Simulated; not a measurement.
# The substitutional impurity Tl_Al in AlN (P6_3mc) at charge 0, part 2 of 2

One charge state (0) of a substitutional impurity in AlN (P6_3mc), run in a cell of 72 host atoms with 1 Al taken out and 1 Tl put in.

Plane-wave PAW DFT, r2SCAN; relaxation and single points of a defect supercell.

So far: The starting structure; Relaxation, r2SCAN.

### Step 2. Relaxation, r2SCAN (continued)

Level of this step: plane-wave PAW DFT, r2SCAN; relaxation of all atoms of a defect supercell; PAW set soft_1.

Step by step:

| step | energy less that of the first step (eV) | largest force component (eV/Å) |
| --- | --- | --- |
| 1 | 0.0000 | 8.5712 |
| 2 | -5.4125 | 4.3526 |
| 3 | -7.2100 | 1.5348 |
| 4 | -7.3953 | 0.5283 |
| 5 | -7.4589 | 0.1264 |
| 6 | -7.4613 | 0.0634 |
| 7 | -7.4616 | 0.0089 |

The atoms that moved most (Å, from the sites as typed, ahead of the random displacement, the mean shift of all atoms taken out):

| atom | dx | dy | dz | length |
| --- | --- | --- | --- | --- |
| N40 | 0.002 | 0.000 | 0.596 | 0.596 |
| N11 | -0.259 | -0.156 | -0.148 | 0.337 |
| N43 | 0.006 | 0.300 | -0.146 | 0.334 |
| N35 | 0.235 | -0.136 | -0.140 | 0.305 |
| Al37 | 0.063 | -0.037 | 0.091 | 0.117 |
| Al45 | 0.001 | 0.074 | 0.089 | 0.116 |
| Al13 | -0.063 | -0.037 | 0.087 | 0.114 |
| Al9 | -0.036 | -0.023 | -0.079 | 0.090 |

The largest force component ends at 0.0089 eV/Å, within the tolerance of 0.02 eV/Å. The energy fell by 7.46 eV, counted from the randomly displaced start.

Neighbours of Tl34 at the end:

| atom | distance (Å) |
| --- | --- |
| N35 | 2.211 |
| N11 | 2.218 |
| N43 | 2.218 |
| N40 | 2.480 |
| N36 | 3.091 |
| Al10 | 3.118 |
| Al42 | 3.120 |
| Al2 | 3.135 |
| Al66 | 3.139 |
| Al26 | 3.144 |
| Al58 | 3.145 |
| Al13 | 3.162 |
| Al9 | 3.165 |
| Al45 | 3.166 |
| Al41 | 3.166 |
| Al33 | 3.175 |

### Step 3. Levels and charges at this geometry

Defect states can disperse in a cell of this size, so the energy is taken again at a 2×2×2 shifted mesh, on the relaxed structure. This run also reports how far each state near the gap is spread, and the spin density at the nuclei.

The sampling is now a 2×2×2 shifted mesh.

Contents of q0_M2.point/input.yaml:

```yaml
crystal:
  checkpoint: "../q0_M2.relax.run"
  host: checkpoint
basis:
  ecutwfc: 500
  xc_grid: 2
hamiltonian:
  xc: r2scan
  pseudopotentials: { kind: paw, paw: { folder: soft_1 } }
kpoints:
  mp_grid: { grid: [2, 2, 2], shift: [0.5, 0.5, 0.5] }
magnetization:
  spin_polarized: true
  initial_magnetization: 2
  spin_locking: { lock_magnetization: hard }
scf:
  occupations: { method: fermi_dirac, width: 0.01 }
  max_iter: 60
output:
  forces: true
  eigenvalues: true
  charged_corrections:
    epsilon: [4.49, 4.49, 4.72]
    static_epsilon: [8.15, 8.15, 9.65]
    defect_position: [0.444444, 0.555556, 0.499602]
  eigenstates: { localisation: true }
  populations: true
  efg: {}
  band_densities: [{ bands: [v1, v1] }, { bands: [c1, c1] }]
  write_density: true
  write_potential: true
  volumetric_format: npy
  elf: true
checkpoint:
  read: "../q0_M2.relax.run"
  write: "../q0_M2.point.run"
  compress: false
  write_wavefunctions: false
  write_every: 100000
```

Command:

```console
> dft run input.yaml --threads 4 --pin off --max-ram 15073MiB --backend cpu --events-out ev --progress --plain --runs-dir out
```

Numbers of over 12 decimals in the logs are rounded to 6 here.

The program printed:

```text
[...]
crystal.checkpoint: the structure is that of <dir>, a `relax` run, at its step 7: its result, under r2scan at a charge of 0 e; 72 atoms read, 0 with a starting moment; crystal.structure_sha256 for this input is
Tl: output.efg is read without spin–orbit coupling, which moves field gradients at and beside such atoms by some per cent and up to a factor of two; PAW files take it under magnetization.noncollinear and magnetization.spin_orbit
[...]
Crystal: 72 atoms, lattice volume = 748.907 Å³
Basis set: ecut = 500 eV, 18913 PW (Γ), exchange–correlation on 144×144×150 points (8 copies of the dense FFT grid, shifted against one another)
Bands: 222, of which v1, the nominal top of the filled ones, is band 149 counted from 1 (148 counted from 0)
Symmetry: 1 space group operations
[...]
k-points: 4 of 8 (time reversal used)
[...]
Stability of the state it starts from, as read at its close in the collinear treatment: not read, because the mixer in use, unlike msr1, does not test its closes by its own steps (another_mixer); its run was given moments
Starting moments: Σ|m| = 2 μB on 72 of 72 sites; this step starts from the density that it was given
[...]
SCF iter   9: F=-44335.732363 eV  HF=-44335.732363 eV  |F-HF|=2.75e-9  |Δ(HF+E_count)|=   2.20e-7  Δρ=1.25e-6 (↑1.08e-6 ↓1.25e-6)  dr2=2.50e-8  dr2_τ=4.19e-10  dr2_m=1.62e-9  M=2.000 μB ∫|m|=2.224 μB  ethr=3.36e-11  ⟨swp⟩=11.0  Hψ=11292  notcnv=0
SCF 1 converged in 9 iterations: F = -44335.732363 eV  dr2 = 2.50e-8
[...]
this state was not tested for a lower state beside it, because the mixer in use, unlike msr1, does not test its closes by its own steps (another_mixer; see scf.mixing.algorithm and scf.lower_state_search)
SCF converged after 9 iterations
Magnetization: 2.0000 μB (150.0000 up, 148.0000 down)
Absolute magnetization: 2.2227 μB (∫|ρ↑−ρ↓|, with the PAW one-centre terms)
[...]
Per-site moments (μB) at R_I (Å): [(0.000224619, 0.774703), (-0.00056947, 0.755308), (0.00171427, 0.778231), [... 69 left out ...]
Free energy (F): -44335.732363 eV
[...]
Internal energy: -44335.732361 eV  (E = F + TS)
E sigma→0 (E₀):  -44335.732362 eV
Entropy (-TS):   -0.000002 eV (-0.000 meV/atom)
Fermi energy:    9.033436 (↑ 11.521456, ↓ 7.686705) eV
[...]
--- Forces (eV/Å), atoms counted from 1 ---
  atom   1  Al     0.01430364    -0.02214573    -0.03103262
  atom   2  Al    -0.07168367    -0.01222591    -0.01957867
  [... 7 atoms left out ...]
  atom  10  Al    -0.01638232     0.01569708    -0.02185782
  atom  11  N      0.03160873     0.10283159    -0.00907261
  [... 14 atoms left out ...]
  atom  26  Al    -0.03133899     0.00330546    -0.01560182
  [... 7 atoms left out ...]
  atom  34  Tl    -0.00855328     0.01657135     0.01339426
  atom  35  N      0.07824979    -0.05082751     0.03136463
  atom  36  N     -0.04291836     0.02757552     0.03668185
  [... 3 atoms left out ...]
  atom  40  N     -0.01265834     0.00315222    -0.00545083
  [... 1 atom left out ...]
  atom  42  Al    -0.01206405    -0.00030175    -0.01787492
  atom  43  N     -0.07435048    -0.08159434    -0.01471154
  [... 14 atoms left out ...]
  atom  58  Al    -0.01230914     0.02373019    -0.00520318
  [... 14 atoms left out ...]
  max |Σ_I F_I| component: 5.53e-2 eV/Å
--- PAW observables at the nuclei: V_zz in 10²¹ V/m², potentials from the cell's mean, atoms counted from 1 ---
  [... 18 lines on atoms farther from the defect left out ...]
  atom  10  Al V_zz =    +1.211903   η = 0.9030   by run symmetry: allowed
            electrostatic potential = -1231.625958 V   contact ρ = 10108.309874 e/Å³   contact ρ_s (e/Å³): all electrons -0.045462, valence -0.043908
  atom  11  N  V_zz =    +2.653660   η = 0.2307   by run symmetry: allowed
[...]
atom  26  Al V_zz =    +1.217856   η = 0.7415   by run symmetry: allowed
[...]
atom  34  Tl V_zz =   +39.859364   η = 0.0233   by run symmetry: allowed
[...]
atom  35  N  V_zz =    +2.686370   η = 0.2187   by run symmetry: allowed
[...]
atom  36  N  V_zz =    +0.152057   η = 0.2684   by run symmetry: allowed
[...]
atom  40  N  V_zz =    +7.410609   η = 0.0021   by run symmetry: allowed
[...]
atom  42  Al V_zz =    +1.211465   η = 0.8903   by run symmetry: allowed
[...]
atom  43  N  V_zz =    +2.682253   η = 0.2288   by run symmetry: allowed
[...]
atom  58  Al V_zz =    +1.227576   η = 0.7433   by run symmetry: allowed
[...]
--- Band table (eV; the first three rows and the last of 8) ---
[...]
[... further k-points left out ...]
--- Löwdin populations: 72 sites ---
  site symbol       q [e]    m [muB]
     0     Al      1.8593    -0.0001
     1     Al      1.8640    -0.0022
  [... 7 atoms left out ...]
     9     Al      1.8646    -0.0023
    10      N      6.0020     0.1982
  [... 14 atoms left out ...]
    25     Al      1.8637    -0.0024
  [... 7 atoms left out ...]
    33     Tl     12.4509     0.3297
    34      N      6.0019     0.1871
    35      N      6.0529     0.0140
  [... 3 atoms left out ...]
    39      N      5.8315     0.7011
  [... 1 atom left out ...]
    41     Al      1.8646    -0.0024
    42      N      6.0012     0.1986
  [... 14 atoms left out ...]
    57     Al      1.8635    -0.0024
  [... 14 atoms left out ...]
  spilling = 0.008166 (of n_electrons = 298.000000)
--- Band densities, each state counted as filled ---
  window                                       electrons  max residual (eV)  cut levels
  bands: [v1, v1]                    1.000000 + 1.000000             2.2e-5           0
  bands: [c1, c1]                    1.000000 + 1.000000             3.2e-5           0
```

Elapsed: 3.4 min, on 4 threads of Arm Neoverse V2, shared host; peak memory 4.7 GiB.

Under r2SCAN at a 2×2×2 shifted mesh the largest force component on this structure is 0.10 eV/Å, so it isn't at rest in these settings.

From eigenstates.tsv, first k-point; energies on the run's zero. The participation number counts the atoms that a state is spread over, of 72; bands count from 0.

| spin | band | energy (eV) | occupation | participation | largest share on | share |
| --- | --- | --- | --- | --- | --- | --- |
| down | 142 | 6.713 | 1.00 | 43.5 | N7 | 0.04 |
| down | 143 | 6.818 | 1.00 | 32.4 | N36 | 0.08 |
| down | 144 | 6.847 | 1.00 | 37.4 | N28 | 0.06 |
| down | 145 | 6.893 | 1.00 | 35.1 | N11 | 0.08 |
| down | 146 | 7.093 | 1.00 | 14.9 | N11 | 0.16 |
| down | 147 | 7.427 | 1.00 | 8.2 | N35 | 0.27 |
| down | 148 | 7.857 | 0.00 | 6.4 | N40 | 0.37 |
| down | 149 | 11.417 | 0.00 | 7.7 | Tl34 | 0.25 |
| down | 150 | 13.078 | 0.00 | 54.8 | Tl34 | 0.05 |
| down | 151 | 13.167 | 0.00 | 58.1 | Al61 | 0.03 |
| down | 152 | 13.302 | 0.00 | 62.3 | Tl34 | 0.04 |
| up | 144 | 6.769 | 1.00 | 31.0 | N43 | 0.08 |
| up | 145 | 6.814 | 1.00 | 37.5 | N60 | 0.05 |
| up | 146 | 6.860 | 1.00 | 35.1 | N11 | 0.07 |
| up | 147 | 6.973 | 1.00 | 41.5 | N43 | 0.05 |
| up | 148 | 7.108 | 1.00 | 10.3 | N35 | 0.22 |
| up | 149 | 10.273 | 1.00 | 6.7 | Tl34 | 0.29 |
| up | 150 | 12.941 | 0.00 | 33.5 | Tl34 | 0.11 |
| up | 151 | 13.090 | 0.00 | 44.4 | Tl34 | 0.07 |
| up | 152 | 13.226 | 0.00 | 58.7 | Tl34 | 0.05 |
| up | 153 | 13.309 | 0.00 | 61.9 | Tl34 | 0.04 |
| up | 154 | 13.435 | 0.00 | 65.7 | Al22 | 0.03 |

Under r2SCAN at the first k-point of a 2×2×2 shifted mesh, the highest filled state is spin up, spread over 7 of 72 atoms, and the lowest empty one, 2.42 eV below it, is spin down, spread over 6 of 72 atoms.

Löwdin populations of the atoms near the centre, and their excess over far atoms of the same element, which can also hold differences between inequivalent host sites (the log counts sites from 0):

| atom | distance from the centre (Å) | electrons | excess |
| --- | --- | --- | --- |
| Tl34 | 0.02 | 12.451 | - |
| N35 | 2.20 | 6.002 | -0.066 |
| N43 | 2.22 | 6.001 | -0.067 |
| N11 | 2.22 | 6.002 | -0.066 |
| N40 | 2.49 | 5.832 | -0.236 |
| N36 | 3.08 | 6.053 | -0.015 |
| Al42 | 3.13 | 1.865 | 0.004 |
| Al10 | 3.13 | 1.865 | 0.004 |

The largest moments in the atoms' spheres: N40 0.51, N43 0.15, N11 0.15, N35 0.14, Tl34 0.10, N39 0.06 μB.

Isotropic hyperfine couplings from the contact spin densities (Fermi contact term with core polarisation, no dipolar part), the largest:

| atom | isotope | distance from the centre (Å) | contact spin density (e/Å³) | A (MHz) |
| --- | --- | --- | --- | --- |
| Tl34 | 205Tl | 0.02 | 156 | 30329.8 |
| N40 | 14N | 2.49 | 1.76 | 42.1 |
| N11 | 14N | 2.22 | 0.802 | 19.2 |
| N43 | 14N | 2.22 | 0.798 | 19.1 |
| N35 | 14N | 2.20 | 0.777 | 18.6 |
| Al37 | 27Al | 3.18 | -0.146 | -12.6 |
| Al13 | 27Al | 3.18 | -0.145 | -12.5 |
| Al45 | 27Al | 3.18 | -0.144 | -12.5 |
| Al42 | 27Al | 3.13 | -0.0455 | -3.9 |
| Al10 | 27Al | 3.13 | -0.0455 | -3.9 |

Spin density in the ac plane at fractional y = 0.556, through the centre, with atoms of Al and N and Tl within 0.45 Å of it.

Ten even steps from '_' (-0.52 × 1e-1 e/Å³) to '@' (8.36 × 1e-1 e/Å³), each cell a mean:
```
____________________________________________________
____________________________________________________
____________________________________________________
____________________..::::..________________________
____________________::%%**::________________________
____________________..##++..________________________
____________________::@@##..________________________
____________________::==--..________________________
____________________......__________________________
__________________............______________________
__________________....____....______________________
__________________..________________________________
____________________________________________________
______________________..____________________________
____________________________________________________
____________________________________________________
____________________________________________________
____________________________________________________
____________________________________________________
____________________________________________________
____________________________________________________
____________________________________________________
____________________________________________________
____________________________________________________
```
Columns run along a (9.3 Å), rows up along c (10.0 Å). Atoms in or near the plane, at fractional coordinates: Al at (0.11, 0.50), N at (0.11, 0.19), Al at (0.11, 0.00), N at (0.11, 0.69), Tl at (0.44, 0.50), N at (0.44, 0.19), Al at (0.44, 0.00), N at (0.44, 0.75), Al at (0.78, 0.50), N at (0.78, 0.19), Al at (0.78, 0.00), N at (0.78, 0.69).

Valence density in the ac plane at fractional y = 0.556, through the centre, with atoms of Al and N and Tl within 0.45 Å of it. It is the smooth field of the valence electrons, not physical close to the nuclei.

Ten steps, logarithmic in the rise over the least value, from '_' (0.1 e/Å³) to '@' (6.2 e/Å³), each cell a mean:
```
--::____::--======--..____::--======--..__..--======
--::....::--======--::....::--====----::..::--======
::::......::----::::::::::::::----::::......::------
..............::::::--====--::::::............::::::
::::----::::....::==**####++--::....::------::......
--==****++==::::--++##%%%%##==::::--==++**++==--..::
==**%%%%##++--::--++##%%%%**==::::==**##%%##**==::::
==##%%%%##++--..::--++++++==--..::--**%%%%%%**--::::
--++####**==::....::------::......::++**##**++::....
::--==++==::....::--++**++==::..__..--==++==--..__..
::::::::::......--++##%%%%##==::....::::::::::::....
--..____..::::::==**@@@@@@%%++--::::::______::------
--::____::------==**%%@@@@##++--------..__..--======
--::....::--------==**####++----------::..::--======
::::....::::--::::::--==----::::----::......::------
............::::................::::..........::::::
::::----::::......::::----::::......::::--::::::....
--==****++--::..::--++****++--::..::==++**++==--::::
==**%%%%##++--::--++##%%%%**==::::--++##%%%%**==::::
==##%%%%##++--::--++##%%%%##==::::--**%%%%%%**==::::
--**####**==::..::==**####++--....::++**####++--....
::==++++==::..__..::==++==--::..__..--==++==--::....
::::::::::::......::::::::::::....::::::::::::::....
::..____..::------::..____..--------::______::------
```
Columns run along a (9.3 Å), rows up along c (10.0 Å). Atoms in or near the plane, at fractional coordinates: Al at (0.11, 0.50), N at (0.11, 0.19), Al at (0.11, 0.00), N at (0.11, 0.69), Tl at (0.44, 0.50), N at (0.44, 0.19), Al at (0.44, 0.00), N at (0.44, 0.75), Al at (0.78, 0.50), N at (0.78, 0.19), Al at (0.78, 0.00), N at (0.78, 0.69).

ELF in the ac plane at fractional y = 0.556, through the centre, with atoms of Al and N and Tl within 0.45 Å of it. It is the smooth field of the valence electrons, not physical close to the nuclei.

Ten even steps from '0' (0.02) to '9' (0.85), each cell a mean:
```
83001788871003888850005888
74002678752003678751015888
52001455421221356531013566
20000122124664212210001243
23454311378788620134543111
68889831699249941589888512
99658961599569832797489723
89428951256666412796269723
69999731112221101589898511
37998510233333310269995200
11222111343124421112221222
50000232330002323410102677
83001664231002325750005888
74003675223333236762015888
52002465212321146641013566
20000133100000123210001243
23443211124443211123443111
78888731478888721478888512
99659951699569942798579723
89428951598249832797169723
79989731379999621489898512
37998410148997300258996200
12222122212221122212221122
50000477740001577630102666
```
Columns run along a (9.3 Å), rows up along c (10.0 Å). Atoms in or near the plane, at fractional coordinates: Al at (0.11, 0.50), N at (0.11, 0.19), Al at (0.11, 0.00), N at (0.11, 0.69), Tl at (0.44, 0.50), N at (0.44, 0.19), Al at (0.44, 0.00), N at (0.44, 0.75), Al at (0.78, 0.50), N at (0.78, 0.19), Al at (0.78, 0.00), N at (0.78, 0.69).

From the caveats of place-levels on the r2SCAN run of this state at a 2×2×2 shifted mesh, each cut to its opening words:

- charge 0 (2 μB): its displacements don't fall off away from the defect: farther atoms stand 0.026 Å off the host's places
- charge 0 (2 μB): its moments are held at its close (magnetization.spin_locking), by a field of 1.239 eV a Bohr magneton, and its energy and levels are of the state that this [...]
- charge 0 (2 μB): flagged: stability check not made

### Step 4. What came out

```json
{"charge": "0", "total moment": "2.00 μB, locked in the input", "energy over the lowest state of this charge, uncorrected": "3.60 eV", "energy gained in the first finished relaxation of this state as set up": "7.46 eV, from the randomly displaced start", "largest displacement from the ideal sites": "0.60 Å", "neighbours of Tl34": "N 2.21, N 2.22, N 2.22, N 2.48, N 3.09, Al 3.12, Al 3.12, Al 3.13, Al 3.14, Al 3.14, Al 3.14, Al 3.16, Al 3.17, Al 3.17 Å", "move of Tl34 off its site": "0.02 Å", "highest filled state at the first k-point": "spin up, spread over 7 of 72 atoms", "lowest empty state at the first k-point": "2.42 eV below it, spin down, spread over 6 of 72 atoms", "largest moment in an atom's sphere": "0.51 μB on N40", "largest contact hyperfine coupling": "30330 MHz (205Tl, Tl34)"}
```

At charge 0 the cell relaxes by 7.46 eV from its start (a figure that depends in part on that start) in its first finished relaxation; after the last one (r2SCAN) atoms stand up to 0.60 Å from the ideal sites; at the first k-point the highest filled state is spread over 7 of 72 atoms and the lowest empty one lies 2.42 eV below it. place-levels (r2SCAN) holds charge 0 at 0 μB (lowest) and 2 μB (3.60 eV over the lowest), and puts (+1/0) at -0.10 eV (with band filling) and (0/−1) at 4.21 eV (no change of the lowest state) above the valence top, with a gap of 4.88 eV. Another run of this charge, with another spin or start, lies 3.60 eV lower under r2SCAN at a 2×2×2 shifted mesh, so this is not the ground state. The energy fell by 7.462 eV from the randomly displaced start; against the sites as typed, N40 ends farthest off, by 0.60 Å, once the mean shift is taken out. Keep in mind: r2SCAN makes the gap too small and tends to spread out bound carriers; spin–orbit coupling, which can matter with heavy atoms, is left out; force components of up to 0.10 eV/Å remain in a run at the final settings.

[Logs are printed without paths, hosts, clocks, repeated set-up lines and the standing remarks that a program may print on its own settings, such as how far it seeks lower states.]

[Hosts, paths, dates, database ids (printed as entryN), source tags and the programs' standing remarks are cut or masked in the printed files.]

[A defect's name tells the site on which it was built; relaxed atoms can leave that site.]

[For some hosts the program warned that the k-mesh of the response run may be too coarse for force constants and the static dielectric constant; such warnings are not shown here.]
